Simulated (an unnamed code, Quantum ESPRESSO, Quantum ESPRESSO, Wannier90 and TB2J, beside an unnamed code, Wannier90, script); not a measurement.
## MnPd: exchange couplings from Wannier functions

Aim: the exchange couplings of MnPd from a Wannier model by TB2J, checked against a sum over the plane-wave states themselves.

Calculated with Quantum ESPRESSO, Wannier90 and TB2J, beside the unnamed code; PBE, plane waves, collinear spins.

In doubt: a PseudoDojo file used here is known to give poor structures and forces, which bears on pressures, cells, forces and phonons.

## (1) The structure

Symmetry: P4/mmm, No. 123, tetragonal system. Conventional cell: a = 2.877 Å, b = 2.877 Å, c = 3.585 Å, α = 90.00°, β = 90.00°, γ = 90.00°. Nearest to Mn lie 8 Pd at 2.71 Å and 4 Mn at 2.88 Å. Nearest to Pd lie 8 Mn at 2.71 Å and 4 Pd at 2.88 Å. Farther neighbours are not listed.

The cell is taken from the Crystallography Open Database. 

## (2) Self-consistent run

Isotropic couplings come from the two spin channels of a collinear state, so this run has no spin–orbit coupling. It also sets the energy scale for the windows.

Starting order: parallel moments.

scf.in reads:

```
&control
  calculation = 'scf', prefix = 'w', outdir = './tmp', pseudo_dir = './pseudo'
/
&system
  ibrav = 0, nat = 2, ntyp = 2
  ecutwfc = 82
  occupations = 'smearing', smearing = 'fd', degauss = 0.003675
  nbnd = 29
  nspin = 2
  starting_magnetization(1) = 0.350
/
&electrons
  conv_thr = 1e-09, mixing_beta = 0.4, mixing_mode = 'plain', electron_maxstep = 100
/
CELL_PARAMETERS angstrom
 2.87700000 0.00000000 0.00000000
 0.00000000 2.87700000 0.00000000
 0.00000000 0.00000000 3.58500000
ATOMIC_SPECIES
 Mn 1.0 Mn.upf
 Pd 1.0 Pd.upf
ATOMIC_POSITIONS crystal
 Mn 0.00000000 0.00000000 0.00000000
 Pd 0.50000000 0.50000000 0.50000000
K_POINTS automatic
 7 7 6 0 0 0
```

Command:

```sh
$ OMP_NUM_THREADS=1 mpirun -n 2 pw.x -nk 2 -in scf.in > scf.out
```

The log of the run:

```text
[excerpt: banner, timings and solver notes left out]
Program PWSCF v.7.5 starts
     bravais-lattice index     =            0
     lattice parameter (alat)  =       5.4367  a.u.
     unit-cell volume          =     200.2468 (a.u.)^3
     number of atoms/cell      =            2
     number of atomic types    =            2
     number of electrons       =        33.00
     number of Kohn-Sham states=           29
     kinetic-energy cutoff     =      82.0000  Ry
     charge density cutoff     =     328.0000  Ry
     scf convergence threshold =      1.0E-09
     mixing beta               =       0.4000
     number of iterations used =            8  plain     mixing
     Exchange-correlation= PBE
                           (   1   4   3   4   0   0   0)
     celldm(1)=   5.436742  celldm(2)=   0.000000  celldm(3)=   0.000000
     celldm(4)=   0.000000  celldm(5)=   0.000000  celldm(6)=   0.000000
     crystal axes: (cart. coord. in units of alat)
               a(1) = (   1.000000   0.000000   0.000000 )
               a(2) = (   0.000000   1.000000   0.000000 )
               a(3) = (   0.000000   0.000000   1.246090 )
     reciprocal axes: (cart. coord. in units 2 pi/alat)
               b(1) = (  1.000000  0.000000  0.000000 )
               b(2) = (  0.000000  1.000000  0.000000 )
               b(3) = (  0.000000  0.000000  0.802510 )
     PseudoPot. # 1 for Mn read from file:
     ./pseudo/Mn.upf
     Pseudo is Norm-conserving + core correction, Zval = 15.0
     Generated using ONCVPSP code by D. R. Hamann
     PseudoPot. # 2 for Pd read from file:
     ./pseudo/Pd.upf
     Pseudo is Norm-conserving + core correction, Zval = 18.0
     Generated using ONCVPSP code by D. R. Hamann
     atomic species   valence    mass     pseudopotential
     Mn               15.00     1.00000     Mn( 1.00)
     Pd               18.00     1.00000     Pd( 1.00)
     Starting magnetic structure
     atomic species   magnetization
     Mn              0.350
     Pd              0.000
     16 Sym. Ops., with inversion, found
   Cartesian axes
     site n.     atom                  positions (alat units)
         1        Mn     tau(   1) = (   0.0000000   0.0000000   0.0000000  )
         2        Pd     tau(   2) = (   0.5000000   0.5000000   0.6230448  )
     number of k points=    40  Fermi-Dirac smearing, width (Ry)=  0.0037
[... cut ...]
          k = 0.4286 0.4286 0.0000 (  2525 PWs)   bands (ev):
   -66.9560 -59.6357 -32.7479 -32.7478 -32.7072 -28.3337 -28.3329 -28.2471
    12.4505  13.3726  13.5522  13.5815  16.4974  17.8758  18.8517  19.2269
    19.7912  19.8919  19.9819  20.9958  26.3532  27.5531  30.4307  30.5591
    31.0190  31.8533  37.3175  38.1414  38.7432
          k = 0.4286 0.4286 0.1338 (  2505 PWs)   bands (ev):
   -66.9559 -59.6356 -32.7471 -32.7470 -32.7097 -28.3345 -28.3339 -28.2489
    12.5811  13.5473  13.5545  13.7362  16.4503  17.4942  18.3106  18.4964
    19.8740  20.2919  20.8349  21.8740  26.3668  27.6084  28.0586  30.0994
    30.3119  31.8001  37.6893  38.3835  40.7460
          k = 0.4286 0.4286 0.2675 (  2515 PWs)   bands (ev):
   -66.9558 -59.6355 -32.7456 -32.7451 -32.7148 -28.3362 -28.3360 -28.2524
    12.8671  13.4907  13.5390  14.7305  16.3253  16.9410  17.4720  17.8774
    19.8182  20.3651  22.4313  23.7466  25.7973  26.5008  27.8391  28.1448
    28.4400  30.5717  39.7806  40.8627  44.3533
          k = 0.4286 0.4286-0.4013 (  2526 PWs)   bands (ev):
   -66.9557 -59.6354 -32.7449 -32.7442 -32.7174 -28.3373 -28.3368 -28.2543
    13.0388  13.4335  13.5359  15.8570  16.2463  16.3871  16.7958  17.6906
    19.7739  20.3784  23.9751  24.0986  25.8829  25.9579  26.9428  27.0984
    28.7447  29.2085  42.4729  43.4119  43.8636
     the Fermi energy is    17.4947 ev
!    total energy              =    -488.84844709 Ry
     estimated scf accuracy    <          5.7E-10 Ry
     smearing contrib. (-TS)   =      -0.00053488 Ry
     internal energy E=F+TS    =    -488.84791221 Ry
     The total energy is F=E-TS. E is the sum of the following terms:
     one-electron contribution =    -178.00856622 Ry
     hartree contribution      =     108.38187697 Ry
     xc contribution           =     -79.07770494 Ry
     ewald contribution        =    -340.14351803 Ry
     total magnetization       =     4.39 Bohr mag/cell
     absolute magnetization    =     4.50 Bohr mag/cell
     convergence has been achieved in  13 iterations
     XML data file, charge density, pseudopotentials, collected wavefunctions
     Called by init_run:
     Called by electrons:
     Called by c_bands:
     Called by *egterg:
     Called by h_psi:
                                        0.00s GPU  (    1707 calls)
     General routines
     Parallel routines
=------------------------------------------------------------------------------=
   JOB DONE.
=------------------------------------------------------------------------------=
=------------------------------------------------------------------------------=
   JOB DONE.
=------------------------------------------------------------------------------=
```

It took 34 s on 2 MPI ranks of Arm Neoverse V2, shared host; 68 s of CPU time.

Read from the output:

| Property | Result |
| --- | --- |
| Fermi energy | 17.49 eV |
| magnetization | 4.39 μB |
| absolute magnetization | 4.5 μB |

Spin moment in the sphere by atom:

| atom | spin moment in the sphere (μB) |
| --- | --- |
| Mn1 | 3.94 |
| Pd2 | 0.35 |

The run ends ferromagnetic, in the typed pattern.

## (3) Non-self-consistent run

This interface needs every point of a uniform mesh, without symmetry, and many empty states for the outer window.

nscf.in reads:

```
&control
  calculation = 'nscf', prefix = 'w', outdir = './tmp', pseudo_dir = './pseudo', verbosity = 'low'
/
&system
  ibrav = 0, nat = 2, ntyp = 2
  ecutwfc = 82
  occupations = 'smearing', smearing = 'fd', degauss = 0.003675
  nbnd = 46
  nspin = 2
  starting_magnetization(1) = 0.350
  nosym = .true., noinv = .true.
/
&electrons
  conv_thr = 1e-09, mixing_beta = 0.4, mixing_mode = 'plain', electron_maxstep = 100, diago_full_acc = .true.
/
CELL_PARAMETERS angstrom
 2.87700000 0.00000000 0.00000000
 0.00000000 2.87700000 0.00000000
 0.00000000 0.00000000 3.58500000
ATOMIC_SPECIES
 Mn 1.0 Mn.upf
 Pd 1.0 Pd.upf
ATOMIC_POSITIONS crystal
 Mn 0.00000000 0.00000000 0.00000000
 Pd 0.50000000 0.50000000 0.50000000
K_POINTS crystal
100
 0.0000000000 0.0000000000 0.0000000000 0.01000000
 0.0000000000 0.0000000000 0.2500000000 0.01000000
 0.0000000000 0.0000000000 0.5000000000 0.01000000
 ... (the rest of the uniform mesh)
```

Command:

```sh
$ OMP_NUM_THREADS=1 mpirun -n 2 pw.x -nk 2 -in nscf.in > nscf.out
```

The log of the run:

```text
[excerpt: banner, timings and solver notes left out]
[banner, memory and clock lines left out]
     bravais-lattice index     =            0
     lattice parameter (alat)  =       5.4367  a.u.
     unit-cell volume          =     200.2468 (a.u.)^3
     number of atoms/cell      =            2
     number of atomic types    =            2
     number of electrons       =        33.00
     number of Kohn-Sham states=           46
     kinetic-energy cutoff     =      82.0000  Ry
     charge density cutoff     =     328.0000  Ry
[...]
new r_m :   0.3888 (alat units)  2.1136 (a.u.) for type    2
     The potential is recalculated from file :
     ./tmp/w.save/charge-density
     Starting wfcs are   19 randomized atomic wfcs +   27 random wfcs
     Band Structure Calculation
     End of band structure calculation
     Number of k-points >= 100: set verbosity='high' to print the bands.
     the Fermi energy is    17.4311 ev
     (compare with:    17.4947 eV, computed in scf)
     XML data file, pseudopotentials, collected wavefunctions
                                        0.00s GPU  (    3451 calls)
                                        0.00s GPU  (    3451 calls)
```

Wall time 87 s (2 MPI ranks); 2.9 min of CPU time.

## (4) The interface to Wannier90, spin up

Overlaps and projections are written for Wannier90; the same call with spin_component = 'down' serves the other channel.

pw2wan.in reads:

```
&inputpp
  outdir = './tmp', prefix = 'w', seedname = 'w_up'
  write_mmn = .true., write_amn = .true., spin_component = 'up'
/
```

Command:

```sh
$ OMP_NUM_THREADS=1 mpirun -n 2 pw2wannier90.x -in pw2wan.in > pw2wannier90_up.out
```

The log of the run:

```text
[excerpt: banner, timings and solver notes left out]
[banner, memory and clock lines left out]
     Reading nscf_save data
     ./tmp/w.save/
     IMPORTANT: XC functional enforced from input :
     Exchange-correlation= PBE
                           (   1   4   3   4   0   0   0)
     Any further DFT definition will be discarded
     Please, verify this is what you really want
     Reading collected, re-writing distributed wavefunctions
      Spin CASE ( up )
  Wannier mode is: standalone
  -----------------
  *** Reading nnkp
  -----------------
[...]
[... cut ...]
    0.500000    0.500000    0.623045  2  4  1    1.000000
    0.500000    0.500000    0.623045  2  5  1    1.000000
  Reading data about k-point neighbours
  All neighbours are found
  Opening pp-files
  *** Compute  A projections
  Number of local k points =      200
  AMN calculated
  ---------------
  *** Compute  M
  ---------------
  Number of local k points =      200
  MMN calculated
  *** Orbital terms are not computed
  *** SHC terms are not computed
  ----------------
  *** Write bands
  ----------------
  *** Plot info is not printed
  *** Parity info is not printed
  ------------
  *** Stop pp
  ------------
     Internal routines:
     Internal routines:
```

It took 23 s on 2 MPI ranks; 46 s of CPU time.

## (5) Wannier90, spin up

The subspace is chosen for smoothness across the zone with the frozen states kept; with no localisation steps the functions are the projections of the trial orbitals on that subspace.

w_up.win reads:

```
num_wann = 18
num_bands = 38
exclude_bands = 1-8
dis_win_max = 61.99
dis_froz_max = 20.49
dis_num_iter = 200
dis_conv_tol = 1e-7
dis_mix_ratio = 0.8
num_iter = 0
conv_tol = 1e-6
conv_window = 4
num_print_cycles = 50
guiding_centres = true
write_hr = true
write_xyz = true
begin projections
f=0.000000,0.000000,0.000000:s;p;d
f=0.500000,0.500000,0.500000:s;p;d
end projections
begin unit_cell_cart
ang
 2.87700000 0.00000000 0.00000000
 0.00000000 2.87700000 0.00000000
 0.00000000 0.00000000 3.58500000
end unit_cell_cart
begin atoms_frac
Mn 0.00000000 0.00000000 0.00000000
Pd 0.50000000 0.50000000 0.50000000
end atoms_frac
mp_grid = 5 5 4
begin kpoints
 0.0000000000 0.0000000000 0.0000000000
 0.0000000000 0.0000000000 0.2500000000
 0.0000000000 0.0000000000 0.5000000000
 ... (the rest of the uniform mesh)
end kpoints
```

Command:

```sh
$ OMP_NUM_THREADS=1 mpirun -n 2 wannier90.x w_up > wannier90_up.out
```

The log of the run:

```text
[excerpt: banners, tables of k-points and intermediate centres left out]
                                    SYSTEM
                                    ------
                              Lattice Vectors (Ang)
                    a_1     2.877000   0.000000   0.000000
                    a_2     0.000000   2.877000   0.000000
                    a_3     0.000000   0.000000   3.585000
                   Unit Cell Volume:      29.67351  (Ang^3)
                        Reciprocal-Space Vectors (Ang^-1)
                    b_1     2.183936   0.000000   0.000000
[...]
 All done: wannier90 exiting
```

Numbers from this step:

| Item | Value |
| --- | --- |
| gauge-invariant spread | 11.76 Å² |
| diagonal spread | 0 Å² |
| off-diagonal spread | 8.912 Å² |
| total spread | 20.67 Å² |

Interpolated by postw90 (geninterp) along a path through the zone, the model misses the run's bands near the Fermi energy by 21 meV r.m.s. (106 meV at most).

## (6) Wannier90, spin down

w_dn.win is the same file as w_up.win; the overlaps are those of the other spin channel.

Command:

```sh
$ OMP_NUM_THREADS=1 mpirun -n 2 wannier90.x w_dn > wannier90_dn.out
```

The log of the run:

```text
[excerpt: banners, tables of k-points and intermediate centres left out]
                                    SYSTEM
                                    ------
                              Lattice Vectors (Ang)
                    a_1     2.877000   0.000000   0.000000
                    a_2     0.000000   2.877000   0.000000
                    a_3     0.000000   0.000000   3.585000
                   Unit Cell Volume:      29.67351  (Ang^3)
                        Reciprocal-Space Vectors (Ang^-1)
                    b_1     2.183936   0.000000   0.000000
[...]
 All done: wannier90 exiting
```

Read from the output:

* gauge-invariant spread: 12.09 Å²
* diagonal spread: 0 Å²
* off-diagonal spread: 9.221 Å²
* total spread: 21.31 Å²

Interpolated by postw90 (geninterp) along a path through the zone, the model misses the run's bands near the Fermi energy by 21 meV r.m.s. (82 meV at most).

[end of part 1 of 2]

[Logs and program files are shortened in this print: banners, set-up blocks, solver, clock and traceback lines can be left out without a mark of their own.]

[Logs are printed without paths, hosts, clocks, repeated set-up lines and the standing remarks that a program may print on its own settings, such as how far it seeks lower states.]

[Hosts, paths, dates, database ids (printed as entryN), source tags and the programs' standing remarks are cut or masked in the printed files.]

[Where a cell is said to come from a database of computed structures, the database is the Materials Project.]

[Lattice constants of own cells that a recipe calls measured were typed without a cited source.]
